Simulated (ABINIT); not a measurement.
# VBiO4 (Clinobisvanite): G0W0 with ABINIT, start to end, part 2 of 3

Wanted: ground state, empty states, screening and self-energy for VBiO4 (Clinobisvanite).

ABINIT 10.8.3; LDA and many-body steps on it, plane waves. Known limits of the many-body steps: not at the basis limit; no spin polarisation; d states lean on the start; no spin-orbit coupling; coarse k mesh.

So far. Step 2 (Ground state): The gap is indirect, with the least direct gap 0.04 eV higher.

### Step 3. Empty states on the mesh, 2×2×4 mesh, 157 bands

Level of this step: DFT, LDA, plane waves, norm-conserving pseudopotentials (ABINIT).

The sums over transitions need many empty states on a uniform mesh; this step solves for them.

File run.abi:

```
acell 3*1.0 Angstrom
rprim 
  3.623583094700 -5.848600000000 -0.000000000000
  3.623583094700 5.848600000000 0.000000000000
  -3.550011012700 0.000000000000 3.647394391800
ntypat 3
znucl 23 83 8
natom 12
typat 1 1 2 2 3 3 3 3 3 3 3 3
xred 
  0.870000000000 0.130000000000 0.750000000000
  0.130000000000 0.870000000000 0.250000000000
  0.366500000000 0.633500000000 0.750000000000
  0.633500000000 0.366500000000 0.250000000000
  0.938300000000 0.354700000000 0.638800000000
  0.645300000000 0.061700000000 0.861200000000
  0.061700000000 0.645300000000 0.361200000000
  0.354700000000 0.938300000000 0.138800000000
  0.811300000000 0.709900000000 0.879600000000
  0.290100000000 0.188700000000 0.620400000000
  0.188700000000 0.290100000000 0.120400000000
  0.709900000000 0.811300000000 0.379600000000
pp_dirpath "pseudos"
pseudos "V.upf, Bi.upf, O.upf"
ecut 42
ngkpt 2 2 4
nshiftk 1
shiftk 0 0 0
kptopt 1
chksymbreak 0
iscf -2
irdden 1
istwfk *1
nband 157
nbdbuf 14
tolwfr 1e-09
nstep 60
prtvol 0
indata_prefix "in"
outdata_prefix "out"
tmpdata_prefix "tmp"
```

Started as:

```console
$ OMP_NUM_THREADS=1 mpirun -n 4 abinit run.abi > log
```

Numbers of over 12 decimals in the logs are rounded to 6 here.

Log:

```text
.Version 10.8.3 of ABINIT. v10.8.2 released Aug 2026.

 Symmetries : space group C2/c (# 15); Bravais mC (1-face-center monocl.)
[... echo of the input left out ...]
== DATASET  1 ==================================================================
-   mpi_nproc: 4, omp_nthreads: 1 (-1 if OMP is not activated)

--- !DatasetInfo
iteration_state: {dtset: 1, }
dimensions: {natom: 12, nkpt: 9, mband: 157, nsppol: 1, nspinor: 1, nspden: 1, mpw: 13589, }
cutoff_energies: {ecut:  42.0, pawecutdg:  -1.0, }
electrons: {nelect:   1.20000000E+02, charge:   0.00000000E+00, occopt:   1.00000000E+00, tsmear:   1.00000000E-02, }

 Real(R)+Recip(G) space primitive vectors, cartesian coordinates (Bohr,Bohr^-1):
 R(1)=  6.8475796-11.0522522  0.0000000  G(1)=  0.0730185 -0.0452396  0.0710689
 R(2)=  6.8475796 11.0522522  0.0000000  G(2)=  0.0730185  0.0452396  0.0710689
 R(3)= -6.7085486  0.0000000  6.8925765  G(3)=  0.0000000  0.0000000  0.1450836
 Unit cell volume ucvol=  1.0432766E+03 bohr^3
 Angles (23,13,12)=  1.11551715E+02  1.11551715E+02  1.16438255E+02 degrees

 getcut: wavevector=  0.0000  0.0000  0.0000  ngfft=  80  80  60
         ecut(hartree)=     42.000   => boxcut(ratio)=   2.10928

--- Pseudopotential description ------------------------------------------------
- V Generated using ONCVPSP code by D. R. Hamann
- 23.00000  13.00000  180309                  znucl, zion, pspdat
12 -1012 2 -1 1518                            pspcod,pspxc,lmax,lloc,mmax
     nproj     2     2     2
  pspatm : epsatm=   13.97969020
         --- l  ekb(1:nproj) -->
             0   11.788805    1.386654
             1    1.837479   -0.152076
             2   -5.013500   -1.627294
 pspatm: atomic psp has been read  and splines computed

- Bi Generated using ONCVPSP code by D. R. Hamann
- 83.00000  23.00000  180309                  znucl, zion, pspdat
12 -1012 2 -1 1454                            pspcod,pspxc,lmax,lloc,mmax
     nproj     2     2     2
  pspatm : epsatm=   28.50282335
         --- l  ekb(1:nproj) -->
[...]
pspatm: atomic psp has been read  and splines computed

- O Generated using ONCVPSP code by D. R. Hamann
-  8.00000   6.00000  201201                  znucl, zion, pspdat
12 -1012 2 -1 926                             pspcod,pspxc,lmax,lloc,mmax
     nproj     2     2     1
  pspatm : epsatm=    6.24525921
         --- l  ekb(1:nproj) -->
[...]
2   -1.033686
 pspatm: atomic psp has been read  and splines computed

--------------------------------------------------------------------------------

================================================================================
 prteigrs : about to open file out_EIG
 Non-SCF case, kpt    1 (  0.00000  0.00000  0.00000), residuals and eigenvalues=
  2.63E-10  2.46E-10  2.53E-10  2.71E-10  9.70E-10  2.64E-10  1.58E-10  7.07E-10
[...]
-5.4031E+00 -5.4031E+00 -3.1227E+00 -3.1227E+00 -3.1224E+00 -3.1224E+00
 -3.1217E+00 -3.1217E+00 -2.1339E+00 -2.1339E+00 -1.1909E+00 -1.1907E+00
 -1.1885E+00 -1.1881E+00 -1.1880E+00 -1.1879E+00 -6.0046E-01 -5.9925E-01
[...]
1.4179E+00  1.4204E+00  1.4293E+00  1.4357E+00  1.4509E+00  1.4656E+00
  1.4754E+00  1.4761E+00  1.4777E+00  1.5018E+00  1.5045E+00  1.5114E+00
  1.5411E+00
 prteigrs : prtvol=0 or 1, do not print more k-points.

--- !ResultsGS
iteration_state: {dtset: 1, }
comment   : Summary of ground state results
lattice_vectors:
- [  6.8475796, -11.0522522,  -0.0000000, ]
- [  6.8475796,  11.0522522,   0.0000000, ]
- [ -6.7085486,   0.0000000,   6.8925765, ]
lattice_lengths: [  13.00160,   13.00160,    9.61833, ]
lattice_angles: [111.552, 111.552, 116.438, ] # degrees, (23, 13, 12)
lattice_volume:   1.0432766E+03
convergence: {deltae:  0.000E+00, res2:  0.000E+00, residm:  9.934E-10, diffor:  0.000E+00, }
etotal    :  -7.44311343E+02
entropy   :   0.00000000E+00
fermie    :   1.98658502E-01
cartesian_stress_tensor: null
pressure_GPa: null
xred      :
- [  8.7000E-01,   1.3000E-01,   7.5000E-01,  V]
- [  1.3000E-01,   8.7000E-01,   2.5000E-01,  V]
- [  3.6650E-01,   6.3350E-01,   7.5000E-01, Bi]
- [  6.3350E-01,   3.6650E-01,   2.5000E-01, Bi]
- [  9.3830E-01,   3.5470E-01,   6.3880E-01,  O]
- [  6.4530E-01,   6.1700E-02,   8.6120E-01,  O]
- [  6.1700E-02,   6.4530E-01,   3.6120E-01,  O]
[...]
- [  1.8870E-01,   2.9010E-01,   1.2040E-01,  O]
- [  7.0990E-01,   8.1130E-01,   3.7960E-01,  O]
cartesian_forces: null
force_length_stats: {min: null, max: null, mean: null, }

 Integrated electronic density in atomic spheres:
 ------------------------------------------------
 Atom  Sphere_radius  Integrated_density
[...]
================================================================================

 ----iterations are completed or convergence reached----

 Mean square residual over all n,k,spin=   48.371E-11; max=  99.337E-11
 reduced coordinates (array xred) for   12 atoms
[...]
0.188700000000      0.290100000000      0.120400000000
       0.709900000000      0.811300000000      0.379600000000

 cartesian coordinates (angstrom) at end:
    1      0.961075    -4.327964     2.735546
    2      2.736080     4.327964     0.911849
    3      0.961075     1.561576     2.735546
[...]
11      1.307550     0.593048     0.439146
   12      4.164610     0.593048     1.384551
 length scales=  1.889726125908  1.889726125908  1.889726125908 bohr
              =  1.000000000000  1.000000000000  1.000000000000 angstroms
 prteigrs : about to open file out_EIG
 Eigenvalues (hartree) for nkpt=   9  k points:
 kpt#   1, nband=157, wtk=  0.06250, kpt=  0.0000  0.0000  0.0000 (reduced coord)
[...]
1.30162    1.31670    1.35029    1.35514    1.37101    1.37897    1.39789    1.40262
   1.41787    1.42042    1.42925    1.43573    1.45095    1.46560    1.47544    1.47612
   1.47769    1.50176    1.50448    1.51137    1.54108
 prteigrs : prtvol=0 or 1, do not print more k-points.

== END DATASET(S) ==============================================================
================================================================================

 -outvars: echo values of variables after computation  --------
            nband         157
             nkpt           9
          spgroup          15
 [... the other variables as echoed above ...]

 Calculation completed.
```

Elapsed: 5.2 min, on 4 MPI ranks of Arm Neoverse V1, shared host; peak memory 0.71 GiB.

Numbers from this step:

* gap: 2.325 eV
* k of the valence top: 0, 0, 0.25
* k of the conduction bottom: 0.5, 0, 0.5
* least direct gap: 2.381 eV
* k points computed: 9
* lowest point of the top converged band, above the valence top: 32.57 eV

On this mesh the gap is 2.325 eV.

### Step 4. Screening, 2×2×4 mesh, 143 bands, screening to 89.8 eV

The RPA dielectric matrix is built and inverted for each q.

This step: RPA screening on LDA, plane waves, norm-conserving pseudopotentials.

run.abi, as its differences from that of step 3:

```diff
@@ -30,10 +30,11 @@
 chksymbreak 0
-iscf -2
-irdden 1
 istwfk *1
-nband 157
-nbdbuf 14
-tolwfr 1e-09
-nstep 60
-prtvol 0
+occopt 1
+irdwfk 1
+optdriver 3
+nband 143
+ecuteps 3.3
+inclvkb 2
+awtr 1
+symchi 1
 indata_prefix "in"
```

Log:

```text
.Version 10.8.3 of ABINIT. v10.8.2 released Aug 2026.

 Symmetries : space group C2/c (# 15); Bravais mC (1-face-center monocl.)
[... echo of the input left out ...]
== DATASET  1 ==================================================================
-   mpi_nproc: 4, omp_nthreads: 1 (-1 if OMP is not activated)

--- !DatasetInfo
iteration_state: {dtset: 1, }
dimensions: {natom: 12, nkpt: 9, mband: 143, nsppol: 1, nspinor: 1, nspden: 1, mpw: 13589, }
cutoff_energies: {ecut:  42.0, pawecutdg:  -1.0, }
electrons: {nelect:   1.20000000E+02, charge:   0.00000000E+00, occopt:   1.00000000E+00, tsmear:   1.00000000E-02, }

 SCREENING: Calculation of the susceptibility and dielectric matrices

 Based on a program developped by R.W. Godby, V. Olevano, G. Onida, and L. Reining.
 Incorporated in ABINIT by V. Olevano, G.-M. Rignanese, and M. Torrent.
.Using double precision arithmetic ; gwpc =  8

[... cell and pseudopotentials left out ...]
--------------------------------------------------------------------------------

 ==== K-mesh for the wavefunctions ====
 Number of points in the irreducible wedge :     9
[... list of points left out ...]
 Together with  4 symmetry operations and time-reversal symmetry
 yields    16 points in the full Brillouin Zone.

 ==== Q-mesh for the screening function ====
 Number of points in the irreducible wedge :     9
[... list of points left out ...]
 Together with  4 symmetry operations and time-reversal symmetry
 yields    16 points in the full Brillouin Zone.

 setmesh: FFT mesh size selected  =    40x   40x   30
          total number of points  =        48000

 vcoul_init : cutoff-mode = AUXILIARY_FUNCTION
 q-points for optical limit:   1
     1)      0.000010    0.000020    0.000030

- screening: taking advantage of time-reversal symmetry
- Maximum band index for partially occupied states nbvw = 60
- Remaining bands to be divided among processors   nbcw = 83
- Number of bands treated by each node ~20

 Number of electrons calculated from density =  120.0000; Expected =  120.0000
 average of density, n =  0.115022
 r_s =    1.2756
 omega_plasma =   32.7150 [eV]

 calculating chi0 at frequencies [eV] :
  1    0.000000E+00    0.000000E+00
  2    0.000000E+00    3.271497E+01

--------------------------------------------------------------------------------
  q-point number  1        q = ( 0.000000, 0.000000, 0.000000) [r.l.u.]
--------------------------------------------------------------------------------
[... chi0 elements left out ...]
 For q-point:  0.000010 0.000020 0.000030
  dielectric constant =   7.3245
  dielectric constant without local fields =   8.4337

  Average fulfillment of the sum rule on Im[epsilon] for q-point    1 :     36.68  [%]
[... wings left out ...]
  q-point number  2        q = ( 0.500000, 0.000000, 0.000000) [r.l.u.]
--------------------------------------------------------------------------------
[... chi0 elements left out ...]
  Average fulfillment of the sum rule on Im[epsilon] for q-point    2 :     42.64  [%]

 [... 7 further q-points ...]
```

Run time: 5.5 min. Hardware: 4 MPI ranks; peak memory 4.1 GiB; 22 min of CPU time.

Numbers from this step:

```
ε∞ with local fields, on this mesh, along the program's q direction : 7.324
the same without local fields                                       : 8.434
plasma frequency                                                    : 32.72 eV
plane waves in the screening matrix                                 : 295
```

Local fields lower ε∞ by 13 %. On a Γ-centred mesh this coarse the value itself is usually too large, while a short band sum pulls it down.

[end of part 2 of 3]

[Paths, hosts, dates, memory and timing lines, banners, echoed tables and standing remarks are left out of the program output.]

[Logs are printed without paths, hosts, clocks, repeated set-up lines and the standing remarks that a program may print on its own settings, such as how far it seeks lower states.]

[Runs of the session that timed out or met a known fault of the program may be left out.]

[Hosts, paths, dates, database ids (printed as entryN), source tags and the programs' standing remarks are cut or masked in the printed files.]

[G0W0 gaps are taken among the corrected bands and points alone; a level outside them can change the order at an edge.]

[Where the unnamed code stands beside ABINIT at settings called matched, ABINIT's density can come from a denser mesh and the files from another edition; pairs whose starting gaps differed by over 0.03 eV were left out, so agreement reads better than it is.]
